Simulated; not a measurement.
Consider Selenium (P3_121, 3 atoms a cell).

```
Se
1.0
     4.36620    0.00000    0.00000
    -2.18310    3.78124    0.00000
     0.00000    0.00000    4.95360
Se
3
Direct
  0.22540 0.00000 0.33333
  0.00000 0.22540 0.66667
  0.77460 0.77460 0.00000
```

The cell and positions come from the Crystallography Open Database and are kept as given unless a step says otherwise.

Gaps computed with an electronic-structure code without a self-energy: PBEsol 0.97 eV, PBE 1.02 eV, HSE06 1.78 eV and DDH-PBE0 1.51 eV.

**Question.** What gap should G0W0 on PBE give (6×6×4 mesh, 525 empty bands, screening to 200 eV, PAW set soft_1 files)?

About 1.72 eV: on its mesh the run moves the gap from 1.02 eV by +0.69 eV. Among the scalar-relativistic levels given, HSE06 is nearest (+0.06 eV). Bands and cutoff are finite, so the gap is not at the basis limit. The miss can reach some tenths of an eV and take either sign; the mesh is an error of its own. The many-body steps are scalar-relativistic: spin-orbit coupling is not in them.

Measured cost of this study's runs, whether or not they are used above (Se, 3 atoms, cutoff 420 eV), all on 1 × NVIDIA H100 80GB HBM3 (shared by up to 6 runs) with 3 threads of AMD EPYC 7R13 (Zen 3), shared host:

| run | level | k-mesh | empty bands | screening cutoff | frequencies | wall time |
| --- | --- | --- | --- | --- | --- | --- |
| SCF and bands | PBE | 6×6×6 | – | – | – | 8.1 s |
| G0W0 | PBE | 6×6×4 | 525 | 200 eV | contour deformation | 64 s |
| SCF and bands | HSE06 | 6×6×4 | – | – | – | 19 s |
| SCF and bands | PBEsol | 6×6×6 | – | – | – | 4.7 s |
| SCF and bands | dielectric-dependent PBE0 | 6×6×4 | – | – | – | 95 s |

[Paths, hosts, dates, memory and timing lines, banners, echoed tables and standing remarks are left out of the program output.]

[Logs are printed without paths, hosts, clocks, repeated set-up lines and the standing remarks that a program may print on its own settings, such as how far it seeks lower states.]

[Runs of the session that timed out or met a known fault of the program may be left out.]

[Cells called generated may have been cut or substituted from an entry of the Crystallography Open Database or the Materials Project.]

[Hosts, paths, dates, database ids (printed as entryN), source tags and the programs' standing remarks are cut or masked in the printed files.]
